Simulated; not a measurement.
# The substitutional impurity W_Al in AlN (P6_3mc) at charge −1, part 2 of 2

One charge state (−1) of a substitutional impurity in AlN (P6_3mc), run in a cell of 72 host atoms with 1 Al taken out and 1 W put in.

Plane-wave PAW DFT, r2SCAN; relaxation and single points of a defect supercell at fixed charge in a uniform background.

So far: The starting structure; Relaxing the atoms, r2SCAN.

### Step 2. Relaxing the atoms, r2SCAN (continued)

Level of this step: plane-wave PAW DFT, r2SCAN; relaxation of all atoms of a defect supercell at fixed charge in a uniform background; PAW set soft_1.

The steps of the relaxation:

```tsv
step	energy less that of the first step (eV)	largest force component (eV/Å)
1	0.0000	6.6511
2	-3.5650	2.0574
3	-4.4961	0.3918
4	-4.5605	0.2366
5	-4.5698	0.4057
6	-4.5802	0.0866
7	-4.5817	0.0424
8	-4.5799	0.1694
9	-4.5823	0.0092
```

Relaxation step 8 was tried and not accepted.

The atoms that moved most (Å, from the sites as typed, ahead of the random displacement, the mean shift of all atoms taken out):

```tsv
atom	dx	dy	dz	length
N11	-0.226	-0.141	-0.178	0.320
N40	0.041	0.023	0.218	0.223
W34	-0.197	-0.086	0.051	0.221
N43	0.052	0.134	-0.063	0.157
N35	0.130	-0.026	-0.064	0.147
Al9	-0.041	-0.028	-0.108	0.119
N4	0.004	-0.034	-0.049	0.060
N12	-0.023	0.014	-0.047	0.054
```

The largest force component ends at 0.0092 eV/Å, within the tolerance of 0.02 eV/Å. The energy fell by 4.58 eV, counted from the randomly displaced start.

Neighbours of W34 at the end:

```tsv
atom	distance (Å)
N11	2.019
N40	2.083
N43	2.148
N35	2.175
Al10	2.882
Al13	2.899
Al2	2.919
Al42	3.043
Al26	3.096
```

### Step 3. Single point

The relaxed structure is kept and the sampling changed to a 2×2×2 shifted mesh. This run also reports how far each state near the gap is spread, and the spin density at the nuclei.

The sampling is now a 2×2×2 shifted mesh.

File qm1_M4.point/input.yaml:

```yaml
crystal:
  checkpoint: "../qm1_M4.relax.run"
  host: checkpoint
total_charge: -1
basis:
  ecutwfc: 500
  xc_grid: 2
hamiltonian:
  xc: r2scan
  pseudopotentials: { kind: paw, paw: { folder: soft_1 } }
kpoints:
  mp_grid: { grid: [2, 2, 2], shift: [0.5, 0.5, 0.5] }
magnetization:
  spin_polarized: true
  initial_magnetization: 4
  spin_locking: { lock_magnetization: hard }
scf:
  occupations: { method: fermi_dirac, width: 0.01 }
  max_iter: 60
output:
  forces: true
  eigenvalues: true
  charged_corrections:
    epsilon: [4.49, 4.49, 4.72]
    static_epsilon: [8.15, 8.15, 9.65]
    defect_position: [0.444444, 0.555556, 0.499602]
  eigenstates: { localisation: true }
  populations: true
  efg: {}
  band_densities: [{ bands: [v1, v1] }, { bands: [c1, c1] }]
  write_density: true
  write_potential: true
  volumetric_format: npy
checkpoint:
  read: "../qm1_M4.relax.run"
  write: "../qm1_M4.point.run"
  compress: false
  write_wavefunctions: false
  write_every: 100000
```

Started as:

```console
$ dft run input.yaml --threads 8 --pin off --max-ram 15073MiB --backend cpu --events-out ev --progress --plain --runs-dir out
```

Numbers of over 12 decimals in the logs are rounded to 6 here.

The program printed:

```text
[...]
crystal.checkpoint: the structure is that of <dir>, a `relax` run, at its step 9: its result, under r2scan at a charge of -1 e; 72 atoms read, 1 with a starting moment; crystal.structure_sha256 for this input is
W: output.efg is read without spin–orbit coupling, which moves field gradients at and beside such atoms by some per cent and up to a factor of two; PAW files take it under magnetization.noncollinear and magnetization.spin_orbit
[...]
Crystal: 72 atoms, lattice volume = 748.907 Å³
Basis set: ecut = 500 eV, 18913 PW (Γ), exchange–correlation on 144×144×150 points (8 copies of the dense FFT grid, shifted against one another)
Bands: 224, of which v1, the nominal top of the filled ones, is band 150 counted from 1 (149 counted from 0)
Symmetry: 1 space group operations
[...]
k-points: 4 of 8 (time reversal used)
[...]
Stability of the state it starts from, as read at its close in the collinear treatment: not read, because the mixer in use, unlike msr1, does not test its closes by its own steps (another_mixer); its run was given moments
Starting moments: Σ|m| = 4 μB on 1 of 72 sites; this step starts from the density that it was given
[...]
SCF iter   9: F=-43265.552053 eV  HF=-43265.552053 eV  |F-HF|=5.20e-9  |Δ(HF+E_count)|=   6.29e-8  Δρ=1.49e-6 (↑1.42e-6 ↓1.49e-6)  dr2=3.10e-8  dr2_τ=3.95e-10  dr2_m=7.95e-10  M=4.000 μB ∫|m|=4.138 μB  ethr=3.33e-11  ⟨swp⟩=11.1  Hψ=10019  notcnv=0
SCF 1 converged in 9 iterations: F = -43265.552053 eV  dr2 = 3.10e-8
[...]
this state was not tested for a lower state beside it, because the mixer in use, unlike msr1, does not test its closes by its own steps (another_mixer; see scf.mixing.algorithm and scf.lower_state_search)
SCF converged after 9 iterations
Magnetization: 4.0000 μB (152.0000 up, 148.0000 down)
Absolute magnetization: 4.1423 μB (∫|ρ↑−ρ↓|, with the PAW one-centre terms)
[...]
Per-site moments (μB) at R_I (Å): [(0.000348651, 0.777333), (0.009232, 0.760593), (0.021105, 0.771283), [... 69 left out ...]
Free energy (F): -43265.552053 eV
[...]
Internal energy: -43265.552053 eV  (E = F + TS)
E sigma→0 (E₀):  -43265.552053 eV
Fermi energy:    11.192473 (↑ 11.192473, ↓ 9.547585) eV
[...]
--- Forces (eV/Å), atoms counted from 1 ---
  atom   1  Al     0.02378374    -0.02298978    -0.01659874
  atom   2  Al     0.04343064     0.03477598     0.02924649
  [... 7 atoms left out ...]
  atom  10  Al    -0.03115560     0.01621141    -0.01516568
  atom  11  N     -0.01495723     0.04317886    -0.00566960
  [... 1 atom left out ...]
  atom  13  Al     0.03019967    -0.02847920    -0.03833424
  [... 12 atoms left out ...]
  atom  26  Al    -0.05373040     0.01834235    -0.00510179
  [... 7 atoms left out ...]
  atom  34  W     -0.02305226    -0.13611661     0.00945247
  atom  35  N      0.03296043     0.02721604     0.04257109
  atom  36  N     -0.04658156     0.02744592     0.04258444
  [... 3 atoms left out ...]
  atom  40  N     -0.03015394     0.04960881    -0.02719013
  [... 1 atom left out ...]
  atom  42  Al    -0.03096535     0.01354487    -0.01847587
  atom  43  N     -0.01206412     0.00358807    -0.01648714
  [... 29 atoms left out ...]
  max |Σ_I F_I| component: 3.55e-2 eV/Å
--- PAW observables at the nuclei: V_zz in 10²¹ V/m², potentials from the cell's mean, atoms counted from 1 ---
  [... 18 lines on atoms farther from the defect left out ...]
  atom  10  Al V_zz =    -0.982501   η = 0.5465   by run symmetry: allowed
            electrostatic potential = -1231.473374 V   contact ρ = 10107.875675 e/Å³   contact ρ_s (e/Å³): all electrons +0.091280, valence +0.087570
  atom  11  N  V_zz =    +1.455759   η = 0.5972   by run symmetry: allowed
[...]
atom  13  Al V_zz =    +0.916175   η = 0.8944   by run symmetry: allowed
[...]
atom  26  Al V_zz =    -0.971830   η = 0.5510   by run symmetry: allowed
[...]
atom  34  W  V_zz =   +34.945490   η = 0.2771   by run symmetry: allowed
[...]
atom  35  N  V_zz =    -0.613734   η = 0.8732   by run symmetry: allowed
[...]
atom  36  N  V_zz =    +0.435961   η = 0.5648   by run symmetry: allowed
[...]
atom  40  N  V_zz =    +1.261883   η = 0.2560   by run symmetry: allowed
[...]
atom  42  Al V_zz =    -0.947709   η = 0.4851   by run symmetry: allowed
[...]
atom  43  N  V_zz =    +0.681435   η = 0.7130   by run symmetry: allowed
[...]
F Makov-Payne    = n/a  (the rows are of the electrons' constant alone; dft place-levels tells what screens the charge)
[...]
--- Band table (eV; the first three rows and the last of 8) ---
[...]
[... further k-points left out ...]
--- Löwdin populations: 72 sites ---
  site symbol       q [e]    m [muB]
     0     Al      1.8683     0.0017
     1     Al      1.9487     0.1000
  [... 7 atoms left out ...]
     9     Al      1.9557     0.1058
    10      N      5.9646     0.0897
  [... 1 atom left out ...]
    12     Al      1.9191     0.0506
  [... 12 atoms left out ...]
    25     Al      1.9248     0.0595
  [... 7 atoms left out ...]
    33      W     13.0080     2.6571
    34      N      6.0461     0.1304
    35      N      6.0659    -0.0024
  [... 3 atoms left out ...]
    39      N      5.9712     0.0569
  [... 1 atom left out ...]
    41     Al      1.9310     0.0664
    42      N      6.0410     0.1266
  [... 29 atoms left out ...]
  spilling = 0.008670 (of n_electrons = 300.000000)
--- Band densities, each state counted as filled ---
  window                                       electrons  max residual (eV)  cut levels
  bands: [v1, v1]                    1.000000 + 1.000000             4.5e-4           0
  bands: [c1, c1]                    1.000000 + 1.000000             3.3e-4           0
```

Run time: 1.8 min. Hardware: 8 threads of Arm Neoverse V1, shared host; peak memory 7.6 GiB; 13 min of CPU time.

Under r2SCAN at a 2×2×2 shifted mesh the largest force component on this structure is 0.14 eV/Å, so it isn't at rest in these settings.

From eigenstates.tsv, first k-point; energies on the run's zero. The participation number counts the atoms that a state is spread over, of 72; bands count from 0.

```tsv
spin	band	energy (eV)	occupation	participation	largest share on	share
down	142	6.656	1.00	30.5	N11	0.10
down	143	6.751	1.00	34.2	N19	0.07
down	144	6.830	1.00	36.5	N35	0.06
down	145	6.863	1.00	29.8	N27	0.11
down	146	6.911	1.00	28.4	N11	0.10
down	147	6.980	1.00	38.9	N51	0.06
down	148	12.100	0.00	4.3	W34	0.47
down	149	12.183	0.00	5.1	W34	0.42
down	150	12.335	0.00	3.5	W34	0.52
down	151	12.479	0.00	6.1	W34	0.38
down	152	12.634	0.00	5.2	W34	0.41
up	146	6.859	1.00	32.9	N15	0.07
up	147	6.938	1.00	42.6	N27	0.05
up	148	9.751	1.00	2.8	W34	0.59
up	149	10.031	1.00	2.6	W34	0.60
up	150	10.405	1.00	6.3	W34	0.37
up	151	10.585	1.00	4.9	W34	0.42
up	152	11.744	0.00	4.5	W34	0.45
up	153	13.179	0.00	65.7	Al65	0.02
up	154	13.207	0.00	61.9	W34	0.03
up	155	13.305	0.00	61.6	W34	0.03
up	156	13.464	0.00	63.4	Al18	0.03
```

Under r2SCAN at the first k-point of a 2×2×2 shifted mesh, the highest filled state is spin up, spread over 5 of 72 atoms, and the lowest empty one, 1.16 eV above it, is spin up, spread over 5 of 72 atoms.

Löwdin populations of the atoms near the centre, and their excess over far atoms of the same element, which can also hold differences between inequivalent host sites (the log counts sites from 0):

```tsv
atom	distance from the centre (Å)	electrons	excess
W34	0.23	13.008	-
N35	2.02	6.046	-0.031
N43	2.03	6.041	-0.036
N40	2.12	5.971	-0.106
N11	2.20	5.965	-0.113
Al42	3.06	1.931	0.060
Al13	3.07	1.919	0.048
Al26	3.07	1.925	0.053
```

The largest moments in the atoms' spheres: W34 1.17, N35 0.09, N43 0.08, N11 0.08, N40 0.06, N16 0.03 μB.

Contact couplings A = (2/3) μ0 ge μB gN μN ρs / (2S h), for each element's most abundant magnetic isotope:

```tsv
atom	isotope	distance from the centre (Å)	contact spin density (e/Å³)	A (MHz)
W34	183W	0.23	5.59	39.0
Al9	27Al	3.19	0.216	9.3
Al66	27Al	3.13	0.198	8.5
Al58	27Al	3.12	0.193	8.3
Al37	27Al	3.11	0.193	8.3
Al45	27Al	3.12	0.189	8.2
N35	14N	2.02	0.481	5.8
Al61	27Al	5.35	0.125	5.4
Al33	27Al	3.09	0.125	5.4
Al41	27Al	3.09	0.124	5.4
```

Spin density in the ac plane at fractional y = 0.556, through the centre, with atoms of Al and N and W within 0.45 Å of it.

Ten even steps from '0' (-0.03 e/Å³) to '9' (0.53 e/Å³), each cell a mean:
```
00000000000000000000000000
00000000000000000000000000
00000000000000000000000000
00000000000000000000000000
00000000000000000000000000
00000000001000000000000000
00000000001111000000000000
00011000000000000000000000
00010001110000000000000000
00000012342122100000000000
00000123575464100000000000
00000112455554100000000000
00000001388596100000000000
00000000143253100000000000
00000000010011000000000000
00000000000000000000000000
00000000000000000000000000
00000000000000000000000000
00000000000000000000000000
00000000000000000000000000
00000000000000000000000000
00000000000000000000000000
00000000000000000000000000
00000000000000000000000000
```
Columns run along a (9.3 Å), rows up along c (10.0 Å). Atoms in or near the plane, at fractional coordinates: Al at (0.12, 0.50), N at (0.11, 0.19), Al at (0.11, 0.00), N at (0.11, 0.69), W at (0.42, 0.50), N at (0.44, 0.19), Al at (0.44, 0.00), N at (0.45, 0.71), Al at (0.78, 0.50), N at (0.78, 0.19), Al at (0.78, 0.00), N at (0.78, 0.69).

Electrostatic potential energy in the ac plane at fractional y = 0.556, through the centre, with atoms of Al and N and W within 0.45 Å of it. With pseudopotentials it is smooth inside the atoms' cores, unlike the true potential.

Ten even steps from '_' (-36 eV) to '@' (11 eV), each cell a mean:
```
##**%%@@####@@@@@@####@@%%**##@@@@%%**##@@%%**%%@@@@
%%##******%%@@@@@@%%******##@@@@@@@@%%******%%@@@@@@
@@@@%%%%@@@@@@@@@@@@@@%%%%@@@@@@@@@@@@%%%%%%@@@@@@@@
@@@@@@@@@@@@@@@@@@@@@@@@@@@@@@@@@@@@@@@@@@@@@@@@@@@@
@@@@@@@@@@@@%%%%%%@@@@@@@@@@@@%%%%%%@@@@@@@@@@%%%%%%
%%%%****%%%%######%%**----##%%####%%@@%%**%%@@%%####
%%++..__==%%%%##%%%%--____==%%%%##%%##::__::##%%####
@@++____--@@@@%%@@@@++....**@@@@@@@@##..__..##@@@@@@
@@%%++==##@@@@@@@@@@%%####@@@@@@@@@@@@**--**@@@@@@@@
@@%%####%%@@@@@@@@##++==**%%@@@@@@@@@@######%%@@@@@@
%%**####**##@@@@##--____..++%%@@@@@@##**##**##%%@@@@
##**@@@@%%**%%@@**..______--%%@@@@%%**%%@@@@**%%@@@@
%%**%%@@####@@@@##::______==%%@@@@%%**##@@%%**%%@@@@
@@##******%%@@@@%%**--::==##@@@@@@@@%%******%%@@@@@@
@@@@%%%%@@@@@@@@@@%%%%##%%@@@@@@@@@@@@@@%%%%@@@@@@@@
@@@@@@@@@@@@@@@@@@@@@@@@@@@@@@@@@@@@@@@@@@@@@@@@@@@@
@@@@@@@@@@@@%%%%@@@@@@@@@@@@@@%%%%%%@@@@@@@@@@%%%%%%
%%@@%%##@@@@####%%@@%%**##%%%%####%%@@%%##%%@@%%####
%%**....++%%%%##%%%%==__..**%%####%%##::__::##%%####
@@==____--%%@@%%@@%%::____++@@@@%%@@##..__..##@@@@@@
@@##==--**@@@@@@@@@@##==++%%@@@@@@@@@@++--++@@@@@@@@
@@%%####%%@@@@@@@@@@%%####%%@@@@@@@@@@######@@@@@@@@
%%**####**%%@@@@@@##**##****%%@@@@@@##**##**##%%@@@@
####@@@@##**@@@@@@**##@@@@**##@@@@%%**%%@@%%**%%@@@@
```
Columns run along a (9.3 Å; values clipped at the 3rd and 97th percentile), rows up along c (10.0 Å). Atoms in or near the plane, at fractional coordinates: Al at (0.12, 0.50), N at (0.11, 0.19), Al at (0.11, 0.00), N at (0.11, 0.69), W at (0.42, 0.50), N at (0.44, 0.19), Al at (0.44, 0.00), N at (0.45, 0.71), Al at (0.78, 0.50), N at (0.78, 0.19), Al at (0.78, 0.00), N at (0.78, 0.69).

Valence density in the ac plane at fractional y = 0.556, through the centre, with atoms of Al and N and W within 0.45 Å of it. It is the smooth field of the valence electrons, not physical close to the nuclei.

Values in e/Å³, 13 rows by 16 columns, each cell a mean:
```
0.3 0.1 0.1 0.4 0.5 0.4 0.2 0.1 0.3 0.5 0.5 0.2 0.1 0.2 0.4 0.5
0.2 0.1 0.1 0.2 0.3 0.2 0.1 0.1 0.2 0.2 0.2 0.1 0.1 0.1 0.2 0.3
0.2 0.4 0.4 0.2 0.1 0.2 0.6 0.8 0.4 0.2 0.1 0.3 0.4 0.3 0.2 0.1
0.8 2.6 2.3 0.6 0.2 0.4 2.1 3.1 1.4 0.3 0.3 1.2 2.7 1.7 0.4 0.2
0.5 2.0 1.7 0.4 0.2 0.3 1.0 1.5 0.6 0.2 0.2 0.9 2.3 1.3 0.3 0.1
0.2 0.3 0.3 0.2 0.2 0.8 2.7 2.6 0.6 0.1 0.1 0.2 0.3 0.3 0.1 0.1
0.3 0.1 0.1 0.3 0.3 1.5 5.1 4.8 1.1 0.3 0.3 0.2 0.1 0.1 0.4 0.4
0.3 0.1 0.2 0.3 0.3 0.4 1.1 1.0 0.3 0.3 0.4 0.3 0.1 0.2 0.4 0.4
0.1 0.1 0.1 0.1 0.2 0.1 0.1 0.1 0.1 0.2 0.2 0.1 0.1 0.1 0.2 0.2
0.4 1.1 1.0 0.3 0.1 0.3 0.9 1.3 0.6 0.2 0.2 0.6 1.3 0.8 0.3 0.2
0.9 3.0 2.6 0.6 0.2 0.5 2.2 3.1 1.2 0.2 0.3 1.4 3.2 2.0 0.4 0.2
0.3 1.0 0.9 0.3 0.1 0.2 0.7 0.9 0.4 0.1 0.1 0.5 1.0 0.6 0.2 0.1
0.2 0.1 0.1 0.2 0.2 0.2 0.1 0.1 0.2 0.2 0.2 0.2 0.1 0.1 0.2 0.2
```
Columns run along a (9.3 Å), rows up along c (10.0 Å). Atoms in or near the plane, at fractional coordinates: Al at (0.12, 0.50), N at (0.11, 0.19), Al at (0.11, 0.00), N at (0.11, 0.69), W at (0.42, 0.50), N at (0.44, 0.19), Al at (0.44, 0.00), N at (0.45, 0.71), Al at (0.78, 0.50), N at (0.78, 0.19), Al at (0.78, 0.00), N at (0.78, 0.69).

From the caveats of place-levels on the r2SCAN run of this state at a 2×2×2 shifted mesh, each cut to its opening words:

- charge −1 (4 μB): its displacements don't fall off away from the defect: farther atoms stand 0.017 Å off the host's places
- charge −1 (4 μB): flagged: stability check not made

### Step 4. What came out

* charge: −1
* total moment: 4.00 μB, locked in the input
* energy gained in the first finished relaxation of this state as set up: 4.58 eV, from the randomly displaced start
* largest displacement from the ideal sites: 0.32 Å
* neighbours of W34: N 2.02, N 2.08, N 2.15, N 2.17, Al 2.88, Al 2.90, Al 2.92 Å
* correction by place-levels, image charge and alignment (r2SCAN): -0.10 eV
* move of W34 off its site: 0.22 Å
* highest filled state at the first k-point: spin up, spread over 5 of 72 atoms
* lowest empty state at the first k-point: 1.16 eV above it, spin up, spread over 5 of 72 atoms
* largest contact hyperfine coupling: 39 MHz (183W, W34)

What this shows: At charge −1 the cell relaxes by 4.58 eV from its start (a figure that depends in part on that start) in its first finished relaxation; after the last one (r2SCAN) atoms stand up to 0.32 Å from the ideal sites; at the first k-point the highest filled state is spread over 5 of 72 atoms and the lowest empty one lies 1.16 eV above it. place-levels (r2SCAN) holds charge −1 at 4 μB (lowest), 2 μB (0.29 eV over the lowest) and 0 μB (0.83 eV over the lowest), and puts (0/−1) at 4.06 eV above the valence top, with a gap of 4.88 eV. The energy fell by 4.582 eV from the randomly displaced start; against the sites as typed, N11 ends farthest off, by 0.32 Å, once the mean shift is taken out. Against a neutral run at the same places, place-levels reads the difference in charge as narrow (1.27 Å where it is widest against the cell, wide from 1.40 Å); the carrier so read can be that of either run. Keep in mind: r2SCAN makes the gap too small and tends to spread out bound carriers; spin–orbit coupling, which can matter with heavy atoms, is left out; force components of up to 0.14 eV/Å remain in a run at the final settings.

[Logs are printed without paths, hosts, clocks, repeated set-up lines and the standing remarks that a program may print on its own settings, such as how far it seeks lower states.]

[Hosts, paths, dates, database ids (printed as entryN), source tags and the programs' standing remarks are cut or masked in the printed files.]

[A defect's name tells the site on which it was built; relaxed atoms can leave that site.]

[For some hosts the program warned that the k-mesh of the response run may be too coarse for force constants and the static dielectric constant; such warnings are not shown here.]
